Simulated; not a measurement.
# ZnCu2SiTe4: unfolded bands, part 2 of 3

How much of the parent's band structure survives the superstructure in ZnCu2SiTe4?

DFT, r2SCAN, plane-wave PAW, default files, scalar-relativistic (the session's first sound run).

So far: Set-up; Effective bands.

### Step 2. Effective bands (continued)

This run's widths, added to any smearing of the DOS itself: Gaussian 0.35 eV, Lorentzian 0.2 eV plus 0.08 an eV of depth. The intensity by binding energy, zero at the valence-band maximum; values in % of the maximum within 13 eV:

```
binding energy (eV)  21.2 eV  60 eV  1253.6 eV  1486.7 eV  9251.7 eV
                 -1     2.30   1.40       1.90       2.03       2.09
                  0     10.5   4.77       7.13       7.84       9.37
                  1     53.4   26.1       37.0       40.4       46.1
                  2     87.8   79.5       83.2       84.3       45.9
                  3     83.4   48.2       61.9       66.1       62.6
                  4     63.9   21.7       39.0       44.4       64.4
                  5     39.5   9.14       23.3       27.5       48.9
                  6     18.1   6.90       14.8       16.7       24.3
                  7     14.8   23.1       33.4       33.5       15.2
                  8     24.7   41.2       60.0       60.3       27.5
                  9     5.36   6.99       11.4       11.9       11.0
                 10     1.97   2.64       5.42       6.02       11.5
                 11     1.10   2.07       7.79       9.52       31.4
                 12        -   3.45       20.6       26.2       99.6
                 13        -   2.05       11.9       15.0       54.2
                 14        -  0.891       4.23       5.27       18.0
```

Maxima picked by a test of local sharpness, so broad peaks and shoulders can be missing; peaks within 0.45 eV of a curve's cut are left out. Valence peaks, by row:

```
photon energy (eV)  binding energy (eV)  height (% of the maximum within 13 eV)  main shell  its share (%)
              21.2                7.651                                   32.26       Zn 3d          75.35
              21.2                3.351                                   96.65       Te 5p          62.03
              21.2                2.251                                     100       Cu 3d           75.7
                60                7.651                                    60.4       Zn 3d          97.29
                60                3.251                                   50.83       Cu 3d           92.5
                60                2.301                                     100       Cu 3d          97.91
              1254                   12                                   20.68       Te 5s          84.75
              1254                7.651                                   84.95       Zn 3d          92.13
              1254                3.301                                    68.4       Cu 3d          61.57
              1254                2.301                                     100       Cu 3d          88.13
              1487                12.05                                   26.26       Te 5s          86.87
              1487                7.651                                   84.32       Zn 3d          90.19
              1487                3.301                                   73.87       Cu 3d             55
              1487                2.251                                     100       Cu 3d          84.81
              9252                12.05                                     100       Te 5s          96.22
              9252                7.751                                   28.31       Te 5s          32.56
              9252                3.401                                   77.33       Te 5p          88.15
              9252                1.601                                   49.55       Te 5p          74.34
              9252               0.8511                                   46.59       Te 5p          86.02
```

Shapes are the site's partial DOS without matrix elements, which overweights lines from ligand s bands. Table of intensity by emission energy less the core level's binding energy, zero at the valence-band maximum; read off at these points; values in % of the unpolarised maximum:

```
emission energy less the core level's binding energy (eV)  Zn L-alpha  Cu L-alpha  Si K-beta  Si K-beta, E along x  Si K-beta, E along y  Si K-beta, E along z  Si L2,3
                                                   -14.50       0.975       0.268       3.53                  3.36                  3.36                  3.86     6.54
                                                   -14.00        1.16       0.317       5.21                  4.95                  4.95                  5.73     13.1
                                                   -13.50        1.41       0.394       8.41                  7.94                  7.94                  9.34     29.9
                                                   -13.00        1.75       0.505       14.8                  13.9                  13.9                  16.7     44.4
                                                   -12.50        2.21       0.651       26.8                  25.2                  25.2                  29.8     27.7
                                                   -12.00        2.76       0.777       35.7                  34.6                  34.6                  37.9     15.0
                                                   -11.50        3.25       0.719       26.3                  25.9                  25.9                  27.2     8.34
                                                   -11.00        3.96       0.624       14.4                  14.2                  14.2                  14.9     5.64
                                                   -10.50        5.24       0.608       8.52                  8.35                  8.35                  8.87     5.05
                                                   -10.00        7.48       0.649       5.95                  5.80                  5.80                  6.23     5.91
                                                    -9.50        11.6       0.733       4.86                  4.72                  4.72                  5.14     9.11
                                                    -9.00        20.3       0.868       4.62                  4.45                  4.45                  4.96     20.2
                                                    -8.50        40.2        1.08       5.18                  4.90                  4.90                  5.73     67.3
                                                    -8.00        79.5        1.33       6.91                  6.38                  6.38                  7.98     86.7
                                                    -7.68        99.5        1.49       8.31                  7.62                  7.62                  9.67     58.8
                                                    -7.50        96.2        1.59       8.80                  8.10                  8.10                  10.2     52.6
                                                    -7.00        54.2        1.90       10.5                  9.62                  9.62                  12.2     20.8
                                                    -6.50        26.0        2.47       17.1                  14.9                  14.9                  21.3     8.14
                                                    -6.00        14.3        3.59       34.5                  30.7                  30.7                  42.2     4.98
                                                    -5.50        9.18        5.59       59.2                  62.1                  62.1                  53.3     4.10
                                                    -5.00        6.57        8.81       81.7                  88.1                  88.1                  68.7     3.26
                                                    -4.50        5.04        14.7       99.0                  98.6                  98.6                  99.7     2.91
                                                    -4.38        4.75        16.8       99.9                  97.8                  97.8                   104     2.93
                                                    -4.00        4.03        26.6       85.3                  80.5                  80.5                  95.1     3.18
                                                    -3.50        3.53        48.4       51.8                  51.5                  51.5                  52.3     4.36
                                                    -3.00        3.17        60.1       34.0                  36.0                  36.0                  29.9     5.01
                                                    -2.50        2.40        89.1       32.9                  36.0                  36.0                  26.8     11.8
                                                    -2.28        2.15        99.8       37.4                  41.1                  41.1                  30.1     12.1
                                                    -2.00        1.91        88.3       37.0                  40.2                  40.2                  30.7     7.37
                                                    -1.50        1.58        55.0       27.1                  30.3                  30.3                  20.6     7.25
                                                    -1.00        1.34        33.9       19.3                  22.8                  22.8                  12.4     5.54
                                                    -0.50        1.12        20.8       12.4                  14.7                  14.7                  7.94     2.20
                                                     0.00       0.872        9.29       5.50                  6.22                  6.22                  4.04    0.578
                                                     0.50       0.715        4.80       3.14                  3.43                  3.43                  2.57    0.396
                                                     1.00       0.618        3.11       2.24                  2.40                  2.40                  1.93    0.333
```

Window up to 5.3 eV. Shell moments, by row:

```
element  shell  occupied states an atom  centre of occupied part (eV)  rms width of occupied part (eV)  centre up to the window's top (eV)  rms width up to the window's top (eV)
     Te     5s                    1.786                        -11.22                            2.724                              -10.03                                  4.715
     Te     5p                    4.586                         -3.55                             1.98                              -2.361                                  3.111
     Zn     4s                   0.8817                        -6.395                            3.184                              -1.632                                  5.183
     Zn     3d                    9.982                        -7.592                           0.7556                              -7.581                                 0.8287
     Cu     4s                   0.6816                        -6.996                            3.733                              -1.485                                  6.085
     Cu    4p*                   0.2491                         -2.69                            2.104                                3.57                                  2.194
     Cu     3d                    9.845                        -2.478                            1.128                              -2.419                                   1.25
     Si     3s                    1.338                        -9.175                            3.156                              -5.889                                  5.651
     Si     3p                    2.488                        -5.731                            3.441                              -1.156                                  4.931
     Zn    4p*                   0.2423                        -2.651                            2.047                               3.587                                  2.161
```

Table of broadened DOS, unweighted empty DOS by E, zero at the valence-band maximum; read off at these points:

E (eV), broadened DOS, unweighted empty DOS (states/eV/cell) and a bar:
```
    -0.93       0.00 
    -0.63       0.00 
    -0.43       0.00 
    -0.13       0.00 
    -0.03       0.00 
     0.17       0.00 
     0.37       0.03 
     0.67       0.31 ##
     0.97       1.43 #######
     1.17       2.46 ############
     1.47       2.71 ##############
     1.77       2.48 #############
     1.97       3.12 ################
     2.27       4.52 #######################
     2.57       5.47 ############################
     2.77       5.18 ##########################
     3.07       3.60 ##################
     3.37       2.85 ##############
     3.57       3.63 ##################
     3.87       5.09 ##########################
     4.17       5.92 ##############################
     4.37       5.70 #############################
     4.67       5.34 ###########################
```

Recipe: projected DOS times atomic cross section and asymmetry factor (linear light, 54.7° from the polarisation), occupied states only, Fermi edge at 300 K, a Lorentzian width of 0.2 eV growing by 0.08 eV per eV of binding energy, and a resolution of 0.35 eV. Curves are cut 10 eV under the photon energy, above any shell that the free atom's threshold puts out of reach, or at the lower edge of the window: 11.2 eV at 21.2 eV, 15 eV at 60 eV, 15 eV at 1253.6 eV, 15 eV at 1486.7 eV and 15 eV at 9251.7 eV. A star in tables and legends marks shells that hold the states left over by the projection (1.2 % of the filled ones), a stand-in for orbitals that the files don't project on. Matrix elements of the solid and inelastic losses aren't modelled, nor non-dipole terms, which matter above 3 keV.

How the area divides among the shells (%):

```
shell  21.2 eV  60 eV  1253.6 eV  1486.7 eV  9251.7 eV
Te 5s      0.1    1.4       10.8       13.0       44.3
Te 5p     55.7    2.9       21.0       25.0       45.3
Zn 4s      0.0    0.1        0.6        0.8        1.8
Zn 3d      8.6   29.8       26.5       23.9        2.1
Cu 4s      0.1    0.1        0.7        0.8        1.9
Cu 3d     34.5   63.8       38.3       34.2        2.8
Si 3s      0.3    0.6        1.4        1.5        1.6
```

Cross sections used, in Mb an electron:

```
shell  21.2 eV  60 eV  1253.6 eV  1486.7 eV  9251.7 eV
Te 5s    0.034  0.061     0.0011     8.4e-4     2.5e-5
Te 5p      1.4  0.050     8.5e-4     6.2e-4     9.8e-6
Zn 4s    0.018  0.040     5.5e-4     4.0e-4     7.9e-6
Zn 3d     0.39   0.93     0.0020     0.0011     8.4e-7
Cu 4s    0.027  0.028     3.9e-4     2.8e-4     5.4e-6
Cu 3d     0.80    1.0     0.0014     8.0e-4     5.7e-7
Si 3s     0.13   0.15     7.8e-4     5.3e-4     4.8e-6
```

States with weight above 0.08 nearest the zero at Γ of the zone, within the window kept, -11.8 to 6.3 eV (levels that the program groups as degenerate share a row):

```
E (eV)  weight, total
 -2.78           0.46
 -2.42           0.48
 -2.40           0.50
 -0.11           0.77
  0.00           1.50
  0.58           0.52
  1.41           0.20
  2.61           0.20
  2.89           1.15
  3.28           0.33
```

States with weight above 0.08 nearest the zero at X of the zone, within the window kept, -11.8 to 6.3 eV (levels that the program groups as degenerate share a row):

```
E (eV)  weight, total
 -2.45           0.10
 -2.45           0.27
 -2.31           0.50
 -2.03           0.24
 -2.03           0.57
 -1.81           0.09
 -1.66           0.50
  1.06           0.32
  1.77           0.82
  1.89           0.15
```

States with weight above 0.08 nearest the zero at U of the zone, within the window kept, -11.8 to 6.3 eV (levels that the program groups as degenerate share a row):

```
E (eV)  weight, total
 -2.41           0.44
 -2.35           0.47
 -2.20           0.09
 -2.07           0.36
 -1.88           0.40
 -1.67           0.47
 -1.51           0.10
  1.46           0.23
  1.97           0.39
  2.38           0.27
```

States with weight above 0.08 nearest the zero at K of the zone, within the window kept, -11.8 to 6.3 eV (levels that the program groups as degenerate share a row):

```
E (eV)  weight, total
 -2.38           0.08
 -2.27           0.42
 -2.20           0.46
 -1.84           0.09
 -1.58           0.36
 -1.26           0.09
 -1.10           0.20
 -0.20           0.23
  1.19           0.39
  2.29           0.30
```

At this level the gap is 0.50 eV on the path.

The run (SCF, states at listed k-points, bands and DOS, r2SCAN, ZnCu2SiTe4, 8 atoms, k-mesh 6×6×6, cutoff 500 eV, dense mesh 8×8×8) took 70 s on 4 threads of Intel Xeon Platinum 8488C (Sapphire Rapids), shared host.

[end of part 2 of 3]

[Logs are printed without paths, hosts, clocks, repeated set-up lines and the standing remarks that a program may print on its own settings, such as how far it seeks lower states.]

[Hosts, paths, dates, database ids (printed as entryN), source tags and the programs' standing remarks are cut or masked in the printed files.]

[Maps of the electrostatic potential energy from the program leave out the sawtooth potential of an applied field or a dipole correction, so their vacuum need not be flat; work functions include it.]
